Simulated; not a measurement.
# The (100) face of CsCl-type HfRu (6-atom slab): surface electronic structure, part 2 of 4

Wanted: the bands by layer, the work function or ionisation potential, and valence spectra of the (100) face of CsCl-type HfRu (6-atom slab). Spin–orbit coupling is left out of the bands unless a step names it.

DFT, PBEsol, plane-wave PAW, default files, scalar-relativistic (the session's first sound run).

So far, work function, upper face (eV): step 3 (relaxing the atoms) 4.17.

### Step 4. Layer-resolved bands, DOS and potential

The main run: bands along the zone's path, each state's share in the top and middle regions, the DOS and the planar potential.

Contents of input.yaml:

```yaml
crystal:
  lattice:
    - [3.233, 0.0, 0.0]
    - [0.0, 3.233, 0.0]
    - [0.0, 0.0, 22.0825]
  atoms:
    - { symbol: Hf, position: [1.0, 1.0, 0.6755842006] }
    - { symbol: Ru, position: [0.5, 0.5, 0.6093437913] }
    - { symbol: Hf, position: [1.0, 1.0, 0.5341884992] }
    - { symbol: Ru, position: [0.5, 0.5, 0.4635913505] }
    - { symbol: Hf, position: [1.0, 1.0, 0.390195856] }
    - { symbol: Ru, position: [0.5, 0.5, 0.316993094] }
kpoints:
  mp_grid: { grid: [12, 12, 1] }
scf:
  occupations: { method: fermi_dirac, width: 0.05 }
  n_extra_bands: 8
hamiltonian:
  xc: pbesol
  pseudopotentials: { kind: paw }
output:
  forces: true
  write_potential: true
  volumetric_format: []
  dos:
    projected: true
    de: 0.05
    e_range: [-30, 12]
    method: { smearing: { sigma: 0.15, scheme: gaussian } }
  eigenstates:
    kpoints:
      - [0.5, 0.5, 0.0]
      - [0.475, 0.475, 0.0]
      - [0.45, 0.45, 0.0]
      - [0.425, 0.425, 0.0]
      - [0.4, 0.4, 0.0]
      - [0.375, 0.375, 0.0]
      # [... 40 more points ...]
      - [0.5, 0.42857143, 0.0]
      - [0.5, 0.46428571, 0.0]
    e_range: [-8.0, 4.0]
    unfold:
      supercell_matrix: [[1, 0, 0], [0, 1, 0], [0, 0, 1]]
      layers:
        axis: 3
        edges: [0.135854, 0.426893, 0.426993, 0.571666, 0.571766, 0.856723]
efield:
  axis: 3
  dipole_correction: true
```

Run with:

```bash
$ dft run input.yaml --threads 4 --pin off --max-ram 14336MiB --backend cpu --events-out ev --progress --plain --runs-dir out
```

Numbers of over 12 decimals in the logs are rounded to 6 here.

What it wrote:

```text
[...]
Crystal: 6 atoms, lattice volume = 230.813 Å³
Basis set: ecut = 420 eV, 4513 PW (Γ), exchange–correlation on 48×48×300 points (8 copies of the dense FFT grid, shifted against one another)
Bands: 71, of which v1, the nominal top of the filled ones, is band 63 counted from 1 (62 counted from 0)
Symmetry: 8 space group operations
[...]
k-points: 28 of 144
[...]
SCF iter   1: F=—  HF=-64243.642345 eV  |F-HF|=—  |Δ(HF+E_count)|=         —  Δρ=1.65e-2  dr2=5.51e0  ethr=1.77e-3  p=0.034 e·Å  D=2.63e-2 V/Å  ΔV_dip=-0.58 eV  dr2_dipole=3.60e0  V_vac-E_F(+/−)=3.92/4.50 eV  ⟨swp⟩=6.1  Hψ=6623  notcnv=0
[...]
SCF iter  11: F=-64243.504751 eV  HF=-64243.504751 eV  |F-HF|=2.86e-9  |Δ(HF+E_count)|=   3.40e-7  Δρ=3.55e-6  dr2=6.40e-8  ethr=7.94e-11  p=-0.001 e·Å  D=-5.40e-4 V/Å  ΔV_dip=0.01 eV  dr2_dipole=1.57e-8  V_vac-E_F(+/−)=4.13/4.12 eV  ⟨swp⟩=12.8  Hψ=17712  notcnv=0
[...]
SCF 1 converged in 11 iterations: F = -64243.504751 eV  dr2 = 6.40e-8
[...]
efield: sawtooth ramp at fractional position 0.9463 (kept from the solve that this one continues, or follows in the run), width 0.1000; the density the first Hamiltonian is built on has a dipole p = -0.001 e·Å; the dipole correction subtracts the counter field D = -5.40e-4 V/Å, which shifts the + side's vacuum level by +0.01 eV against the − side's; the planar-averaged density in the ramp window peaks in size at 3.6e-5 e/Å³
[...]
SCF converged after 11 iterations
Free energy (F): -64243.504751 eV
[...]
Internal energy: -64243.474523 eV  (E = F + TS)
E sigma→0 (E₀):  -64243.489637 eV
Entropy (-TS):   -0.030228 eV (-5.038 meV/atom)
Fermi energy:    7.695972 eV
Dipole field:    D = -0.000697 V/Å  (p = -0.000889 e·Å, saw-weighted, corrected)
Work function:   Φ+ = 4.1347 eV   Φ− = 4.1202 eV
[...]
--- Forces (eV/Å), atoms counted from 1 ---
  atom   1  Hf     0.00000000     0.00000000    -0.00845808
  atom   2  Ru    -0.00000000     0.00000000     0.04339769
  atom   3  Hf    -0.00000000     0.00000000    -0.03162687
  atom   4  Ru    -0.00000000     0.00000000     0.01813004
  atom   5  Hf    -0.00000000     0.00000000    -2.45241753
  atom   6  Ru     0.00000000     0.00000000     2.43085866
  max |Σ_I F_I| component: 1.16e-4 eV/Å
--- Band table (eV; the first three rows and the last of 28) ---
  k-point 0: bands = [... 59 lower, 6.4601, 7.1031, 7.2421, 7.2421, 7.5423, 7.7017, 7.8712, 8.4623, ... 4 higher]
  k-point 1: bands = [... 59 lower, 6.3473, 7.0973, 7.2644, 7.3273, 7.5466, 7.7684, 7.8631, 8.5773, ... 4 higher]
  k-point 2: bands = [... 59 lower, 6.1580, 6.8834, 7.2758, 7.4415, 7.5560, 7.9019, 8.1371, 8.8758, ... 4 higher]
  k-point 27: bands = [... 59 lower, 7.4558, 7.6191, 7.6191, 7.7951, 7.9257, 8.2337, 8.6999, 8.8343, ... 4 higher]
```

Run time: 37 s. Hardware: 4 threads of Arm Neoverse V2, shared host; peak memory 1.1 GiB; 2.4 min of CPU time.

Numbers from this step:

* free energy: -64243.5048 eV
* energy at zero smearing: -64243.4896 eV
* smearing term TS: 0.03023 eV
* Fermi energy: 7.696 eV
* zero of energy: Fermi level
* share of occupied states in no projected shell: 0.0058 of the occupied states in the window
* DOS at the Fermi level: 4.047 states/eV/cell
* work function, upper face: 4.132 eV
* work function, lower face: 4.121 eV

A(k,E), total over k along the path and E. Zero: Fermi level.

Values in eV⁻¹, 12 rows by 16 columns, each cell a mean:
```
1.8 2.9 4.0 3.2 2.6 2.7 2.3 2.2 3.1 3.2 3.3 3.9 4.5 4.6 3.4 1.9
4.0 5.1 3.4 3.2 2.7 1.9 2.0 1.9 2.4 2.0 2.4 3.2 3.8 3.9 3.6 3.9
3.8 1.1 2.3 1.2 2.6 4.9 5.8 5.4 3.8 3.5 3.9 3.9 3.7 2.4 2.9 3.9
1.5 2.1 1.2 2.8 2.5 1.9 2.2 2.0 1.9 3.5 3.3 2.8 2.3 3.2 2.7 1.7
5.4 5.9 4.8 4.0 4.7 5.6 5.7 5.9 5.7 4.0 3.7 3.5 4.1 4.8 4.3 5.2
2.7 4.0 6.5 5.9 4.8 3.2 2.2 2.4 3.4 4.5 3.9 3.7 3.4 3.4 4.0 2.6
5.2 4.7 4.7 4.5 2.6 1.4 1.1 1.4 1.7 1.7 2.5 3.0 3.5 4.2 4.8 5.2
1.6 1.7 1.6 2.5 3.6 3.5 3.0 3.1 3.7 2.9 3.0 3.3 3.9 3.8 2.0 1.6
1.6 1.2 1.2 0.9 1.1 1.6 2.7 2.2 1.4 2.2 2.7 2.4 1.6 0.5 1.1 1.6
0.1 0.1 0.1 0.7 0.8 1.2 1.0 1.1 1.0 1.0 0.3 0.2 0.1 0.1 0.1 0.1
0.0 0.0 0.0 0.1 0.9 0.5 0.5 0.3 1.0 0.2 0.1 0.1 0.0 0.0 0.0 0.0
0.0 0.0 0.0 0.0 0.1 0.8 1.1 1.1 0.3 0.0 0.0 0.0 0.0 0.0 0.0 0.0
```
Columns: k along the path (Å⁻¹) from 0 to 3.32; rows upwards: E (eV) from -7.7 to 1.71.

A(k,E), top over k along the path and E. Zero: Fermi level.

Ten even steps from '0' (0.01 eV⁻¹) to '9' (4.49 eV⁻¹), each cell a mean:
```
013246644334432211212234332310
002543100110001213443222235200
123575542001110132112233353211
344101235310001200123345532233
520000001464445433222221122345
110000000002220000122221100011
001000000000000001111110022100
442211112221112221111111223334
235211112369998543333222210232
002432224631112542211221012110
011366553100000025432222333210
776556421000000110234444445677
223345542221111101101122354322
000111245212221221233333431000
111100012443334554311113322111
221111010013332001233431000122
000000101000000011110000000000
000000010110001101000000000000
000000001001110000000000000000
000000000100000000000000000000
000000000010001000000000000000
000000000001110000000000000000
```
Columns: k along the path (Å⁻¹) from 0 to 3.32; rows upwards: E (eV) from -7.7 to 1.71.

A(k,E), middle over k along the path and E. Zero: Fermi level.

Values in eV⁻¹, 12 rows by 16 columns, each cell a mean:
```
0.30 0.91 1.32 1.00 1.06 0.98 0.83 0.78 1.31 1.16 1.09 0.99 1.21 0.99 0.70 0.32
1.56 1.23 0.56 0.34 0.29 0.28 0.28 0.29 0.44 0.58 0.70 1.06 1.28 1.41 1.39 1.54
1.56 0.20 0.13 0.11 0.19 0.48 0.49 0.54 0.36 0.51 0.94 1.01 0.96 0.49 0.69 1.53
0.48 1.00 0.24 0.32 0.34 0.58 1.15 0.80 0.35 0.70 0.72 0.66 0.55 0.87 0.99 0.54
1.10 1.37 1.15 0.94 2.08 2.64 2.46 2.63 2.54 1.78 1.23 1.01 1.03 1.17 0.95 1.06
1.22 1.73 2.97 2.70 1.30 0.57 0.34 0.40 0.85 1.34 1.37 1.37 1.23 1.39 1.55 1.21
1.83 1.66 1.67 1.74 1.20 0.49 0.27 0.40 0.54 0.68 0.99 1.14 1.46 1.65 1.83 1.84
0.80 0.88 0.71 0.86 1.37 1.57 1.29 1.38 1.63 1.11 1.05 1.24 1.53 1.68 1.00 0.80
0.68 0.51 0.55 0.38 0.28 0.57 1.06 0.84 0.45 0.80 1.22 1.06 0.73 0.20 0.46 0.68
0.04 0.03 0.04 0.35 0.28 0.25 0.20 0.23 0.26 0.51 0.12 0.07 0.04 0.03 0.03 0.04
0.02 0.02 0.02 0.03 0.43 0.21 0.10 0.10 0.49 0.12 0.02 0.02 0.02 0.02 0.02 0.02
0.01 0.01 0.01 0.01 0.03 0.43 0.56 0.54 0.12 0.02 0.01 0.01 0.01 0.01 0.01 0.01
```
Columns: k along the path (Å⁻¹) from 0 to 3.32; rows upwards: E (eV) from -7.7 to 1.71.

A(k,E), bottom over k along the path and E. Zero: Fermi level.

Values in eV⁻¹, 12 rows by 16 columns, each cell a mean:
```
1.28 0.62 0.73 0.37 0.38 0.50 0.34 0.43 0.90 0.78 0.89 1.61 1.83 2.10 1.27 1.31
1.35 2.03 0.65 0.76 0.92 1.14 1.10 1.12 0.97 0.59 0.62 0.54 0.67 0.63 1.11 1.29
0.59 0.62 2.00 0.90 1.47 2.66 3.71 3.13 2.21 2.00 1.87 1.70 1.40 0.82 1.03 0.60
0.39 0.66 0.76 2.29 1.96 1.06 0.57 0.87 1.35 2.23 1.95 1.59 1.30 1.45 0.84 0.42
2.70 2.78 2.96 2.40 1.51 0.73 0.40 0.55 1.36 0.89 1.16 1.40 2.15 2.73 2.40 2.67
1.05 1.11 1.19 1.20 1.53 1.76 1.58 1.60 1.11 1.33 1.30 1.28 1.09 0.93 1.23 1.03
0.89 0.76 0.60 0.38 0.43 0.39 0.57 0.56 0.61 0.39 0.34 0.38 0.43 0.61 0.75 0.89
0.26 0.27 0.29 0.51 0.43 0.58 0.54 0.53 0.51 0.45 0.69 0.82 0.74 0.45 0.30 0.26
0.13 0.09 0.11 0.18 0.33 0.20 0.37 0.29 0.26 0.50 0.30 0.16 0.10 0.04 0.07 0.13
0.02 0.02 0.02 0.08 0.19 0.44 0.36 0.42 0.35 0.11 0.03 0.02 0.02 0.01 0.01 0.02
0.01 0.01 0.01 0.01 0.10 0.08 0.16 0.10 0.12 0.03 0.01 0.01 0.01 0.01 0.01 0.01
0.01 0.01 0.01 0.01 0.01 0.10 0.14 0.13 0.03 0.01 0.01 0.01 0.01 0.01 0.01 0.01
```
Columns: k along the path (Å⁻¹) from 0 to 3.32; rows upwards: E (eV) from -7.7 to 1.71.

Peaks of A(k,E) at the labelled points: for each region the eleven nearest the zero at most, each over 6 % of that point's highest, and the highest may be left out; weight and spread sum the levels within three half widths or 0.3 eV, so near peaks share levels. Peaks of the spectral function, the first 40 of 120 rows:

```
point  weight on  E (eV)  A (1/eV)  weight near the peak  rms spread of levels (eV)
    M      total    -2.2     5.684                     4                      0.105
    M      total   -1.96     10.67                     4                      0.105
    M      total   -1.38     8.248                     2                          0
    M      total   -0.22     6.169                     3                      0.077
    M      total   -0.08     9.844                     4                       0.12
    M      total     0.1     6.895                     4                      0.129
    M      total    0.22     6.169                     4                      0.129
    M      total    0.54     4.776                     1                          0
    M      total    1.02     5.389                     2                      0.067
    M      total    1.12      5.33                     2                      0.067
    M        top   -4.54     1.113                 0.237                          0
    M        top   -3.76     1.753                 0.384                          0
    M        top   -3.26     7.903                 2.059                      0.052
    M        top   -2.02     2.333                 0.646                      0.042
    M        top   -1.38     4.208                 1.046                          0
    M        top   -0.24     4.455                 1.511                      0.078
    M        top    -0.1     3.089                 1.514                      0.079
    M        top    0.22     2.854                 1.165                      0.152
    M        top    0.54      1.31                 0.262                          0
    M     middle   -3.76     2.103                 0.492                          0
    M     middle   -3.26     2.575                 2.095                      0.113
    M     middle      -3     6.573                 2.095                      0.113
    M     middle   -2.02     2.071                 0.712                      0.086
    M     middle   -1.38     1.957                 0.472                          0
    M     middle   -0.08     4.564                 1.952                       0.09
    M     middle     0.1     4.886                 2.146                      0.105
    M     middle    0.54     2.362                 0.522                          0
    M     middle       1     1.218                 0.273                      0.005
    M     bottom   -3.28     2.235                 0.843                      0.136
    M     bottom      -3     1.531                 0.843                      0.136
    M     bottom    -2.2      4.21                 2.642                      0.119
    M     bottom   -1.96     6.987                 2.642                      0.119
    M     bottom   -1.38      2.08                 0.481                          0
    M     bottom   -0.08     2.191                 0.533                      0.026
    M     bottom    0.22     0.896                 0.687                      0.129
    M     bottom    0.54     1.102                 0.215                          0
    M     bottom    1.02     4.076                 1.723                      0.066
    M     bottom    1.14     4.765                 1.723                      0.066
    Γ      total    -1.9     9.747                     5                      0.132
    Γ      total    -1.8     7.952                     5                      0.132
```

The DOS has structure finer than the step of the table below, so its rows give means over 1 eV, whole bins alone (the curve runs from -30.0 to 1.43 eV). Peaks (eV: height): total -12.5: 46.9, -11.8: 51.1, -11.5: 50.2, -1.9: 10.8; Hf 4f -12.5: 46.9, -11.8: 51.0, -11.5: 50.1; Ru 4d -3.8: 5.01, -3.0: 7.32, -1.9: 7.55, -0.7: 6.66; Hf 5d -3.9: 2.20, -3.0: 2.64, -0.2: 2.43, 0.8: 3.80; Hf 6s -4.6: 1.11, -3.9: 0.786, -1.6: 0.481, 1.1: 0.382.

* holds the states left over by the projection beside any projected weight of its own, shared among the starred shells. The DOS by E, zero at the Fermi level; means over each step; 7 of 9 lines; values in states/eV/cell:

```
E (eV)    total    Hf 4f    Ru 4d    Hf 5d    Hf 6s    Ru 5s   Hf 6p*
   -14        0        0        0        0        0        0        0
   -13     4.32     4.32  0.00203   6.7e-4   1.4e-4   2.0e-4   3.0e-5
   -12     28.3     28.3   0.0179  0.00542  0.00118  0.00184   7.5e-4
   -11     9.34     9.33  0.00613  0.00164   3.6e-4   6.3e-4   3.0e-4
   -10        0        0        0        0        0        0        0
    -9        0        0        0        0        0        0        0
    -8  0.00870        0   2.2e-5   2.0e-5  0.00451  0.00406   6.7e-5
    -7    0.291        0  0.00222  0.00306    0.149    0.132  0.00391
    -6    0.664   8.7e-5   0.0310   0.0377    0.315    0.262   0.0130
    -5     2.86  0.00185     1.08    0.669    0.650    0.409   0.0312
    -4     6.43  0.00697     3.58     1.76    0.654    0.336   0.0619
    -3     7.75  0.00632     5.20     1.98   0.0735    0.361   0.0792
    -2     9.53  0.00918     6.63     2.05    0.279    0.347    0.121
    -1     5.75  0.00372     4.02     1.05    0.258    0.199    0.114
     0     5.39  0.00231     2.81     1.93    0.235    0.256   0.0775
```

Sums over each group's atoms; a table of it gives point samples, which can step over narrow peaks. The DOS of the group by E, zero at the Fermi level; 7 of 18 lines; values in states/eV:

```
E (eV)  layer 1: Hf 4f  other layers: Hf 4f  layer 3: Hf 4f  other layers: Ru 4d  layer 2: Ru 4d  middle: Ru 4d  layer 1: Hf 5d
   -14               0                    0               0                    0               0              0               0
   -13         0.00650                    0               0                    0               0              0               0
   -12           0.680               0.0152            14.7               1.0e-5         0.00529        0.00612          8.3e-4
   -11               0                0.472          1.8e-4               1.3e-4               0         1.6e-4               0
   -10               0                    0               0                    0               0              0               0
    -9               0                    0               0                    0               0              0               0
    -8               0                    0               0                    0               0              0               0
    -7               0                    0               0               4.5e-4         0.00119         6.6e-4         0.00156
    -6               0                    0               0              0.00234          0.0128        0.00796          0.0116
    -5          7.7e-4               4.0e-4          4.6e-4               0.0260           0.587          0.332           0.156
    -4         0.00214              0.00206         0.00436                0.194            1.88           1.84           0.576
    -3         0.00246              0.00190         0.00248                0.630            3.22           2.59           0.742
    -2         0.00213              0.00358         0.00459                 2.39            2.26           2.65           0.534
    -1          2.1e-4              0.00169          6.0e-4                 2.10           0.213          0.511           0.281
     0          5.3e-4               6.8e-4          6.7e-4                 1.11           0.589          0.309            1.46
     1          7.1e-4               5.1e-4          6.2e-4                0.656           0.721          0.795            1.71
```

This run's widths, added to any smearing of the DOS itself: Gaussian 0.6 eV, Lorentzian 0.1 eV plus 0.05 an eV of depth. Table of intensity by binding energy, zero at the Fermi level; values in % of the maximum within 13 eV:

```
binding energy (eV)  21.2 eV  150 eV  250 eV  1486.7 eV  9251.7 eV
                  0     33.6   0.622   0.879       2.23       12.0
                  2     98.7    2.29    3.93       7.34       31.2
                  4     71.9    1.91    2.90       5.08       26.7
                  6     3.91   0.773   0.827       1.04       6.53
                  8    0.690    1.46    1.55       1.64       2.25
                 10    0.314    6.15    6.69       7.42       7.70
                 12        -    95.0    98.3       97.6       94.5
                 14        -    7.71    7.65       6.92       6.54
                 16        -    1.62    1.64       1.55       1.57
                 18        -   0.691   0.704      0.681      0.767
                 20        -   0.383   0.392      0.384      0.519
                 22        -   0.243   0.249      0.249      0.461
                 24        -   0.169   0.173      0.179      0.552
                 26        -   0.125   0.128      0.145      0.973
                 28        -   0.101   0.103      0.174       3.26
```

Maxima picked by a test of local sharpness, so broad peaks and shoulders can be missing; peaks within 0.45 eV of a curve's cut are left out. Valence peaks, by row:

```
photon energy (eV)  binding energy (eV)  height (% of the maximum within 13 eV)  main shell  its share (%)
              21.2                  2.8                                     100       Ru 4d           63.8
              21.2                 2.15                                   99.62       Ru 4d          65.28
              21.2                  0.5                                    54.6       Ru 4d          55.04
               150                12.25                                     100       Hf 4f          99.99
               250                 12.2                                     100       Hf 4f          99.99
              1487                 11.8                                     100       Hf 4f          99.97
              9252                11.75                                     100       Hf 4f           99.8
              9252                 3.95                                   26.75       Hf 5d          43.95
              9252                 1.95                                   31.28       Hf 5d           44.7
              9252                  0.5                                   19.78       Hf 5d          44.35
```

The planar mean, electrostatic potential oscillates, so the rows of the table below give means over windows of 1.62 Å about each position, cut where the curve ends. Its maxima inside the range that stand out by 2 % of the span (Å: eV): 7.8: -6.31, 9.4: -7.09, 11.0: -7.95, 12.7: -6.81, 14.3: -9.72. Its minima: 7.1: -15.5, 8.7: -10.9, 10.3: -16.7, 11.8: -11.2, 13.5: -17.1, 14.9: -11.6.

From the Fermi level. The planar mean, electrostatic potential by z; means over each step:

z (Å), planar mean, electrostatic potential (eV) and a bar from the least value:
```
     0.81        4.1 ##############################
     2.43        4.1 ##############################
     4.05        4.1 ##############################
     5.67        1.7 ##########################
     7.29      -10.7 ####
     8.91       -9.4 #######
    10.53      -12.3 ##
    12.15       -9.5 ######
    13.77      -13.2 
    15.39       -7.3 ##########
    17.01        3.0 ############################
    18.63        4.1 ##############################
    20.25        4.1 ##############################
    21.87        4.1 ##############################
```

[end of part 2 of 4]

[Logs are printed without paths, hosts, clocks, repeated set-up lines and the standing remarks that a program may print on its own settings, such as how far it seeks lower states.]

[Hosts, paths, dates, database ids (printed as entryN), source tags and the programs' standing remarks are cut or masked in the printed files.]

[Maps of the electrostatic potential energy from the program leave out the sawtooth potential of an applied field or a dipole correction, so their vacuum need not be flat; work functions include it.]
